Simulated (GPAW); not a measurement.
Planning a run of GPAW 26.7.0 on H6PbCBr3N (Pm). The input:

```python
import json
import numpy as np
from gpaw.mpi import world
from gpaw import GPAW

calc = GPAW('gs.gpw').fixed_density(kpts={'size': (2, 2, 2), 'gamma': True},
    nbands=322,
    convergence={'bands': 276},
    txt='nscf.txt')
calc.write('full.gpw', mode='all')
res = {}
kpts = calc.get_ibz_k_points()
res['kpts'] = kpts
res['eigenvalues'] = [calc.get_eigenvalues(kpt=k) for k in range(len(kpts))]
res['n_electrons'] = calc.get_number_of_electrons()

if world.rank == 0:
    with open('result.json', 'w') as f:
        json.dump(res, f, default=lambda x: x.tolist())
```

```sh
mpirun -n 8 gpaw python run.py
```

The stored states that it reads are on a 2×2×2 mesh. The structure is monoclinic, space group Pm (No. 6). Conventional cell: a = 6.039 Å, b = 6.060 Å, c = 6.128 Å, α = 90.00°, β = 90.07°, γ = 90.00°. Nearest to H lie 1 N at 1.04 Å. H has 1 N at 1.04 Å nearest. H has 1 C at 1.09 Å nearest. Nearest to H lie 1 C at 1.10 Å. Pb has 6 Br at 2.98 to 3.11 Å nearest. C has 3 H at 1.09 to 1.10 Å and 1 N at 1.49 Å nearest. Farther neighbours and most contacts between anions are not listed.

**Question.** How long will it take on 8 MPI ranks of Intel Xeon 6975P-C (Granite Rapids), shared host, and how much memory?

It took 77 s; on shared hardware allow 38 s to 2.6 min. Peak host memory was 3.3 GiB.

[Paths, hosts, dates, memory and timing lines, banners, echoed tables and standing remarks are left out of the program output.]

[Logs are printed without paths, hosts, clocks, repeated set-up lines and the standing remarks that a program may print on its own settings, such as how far it seeks lower states.]

[Runs of the session that timed out or met a known fault of the program may be left out.]

[Hosts, paths, dates, database ids (printed as entryN), source tags and the programs' standing remarks are cut or masked in the printed files.]
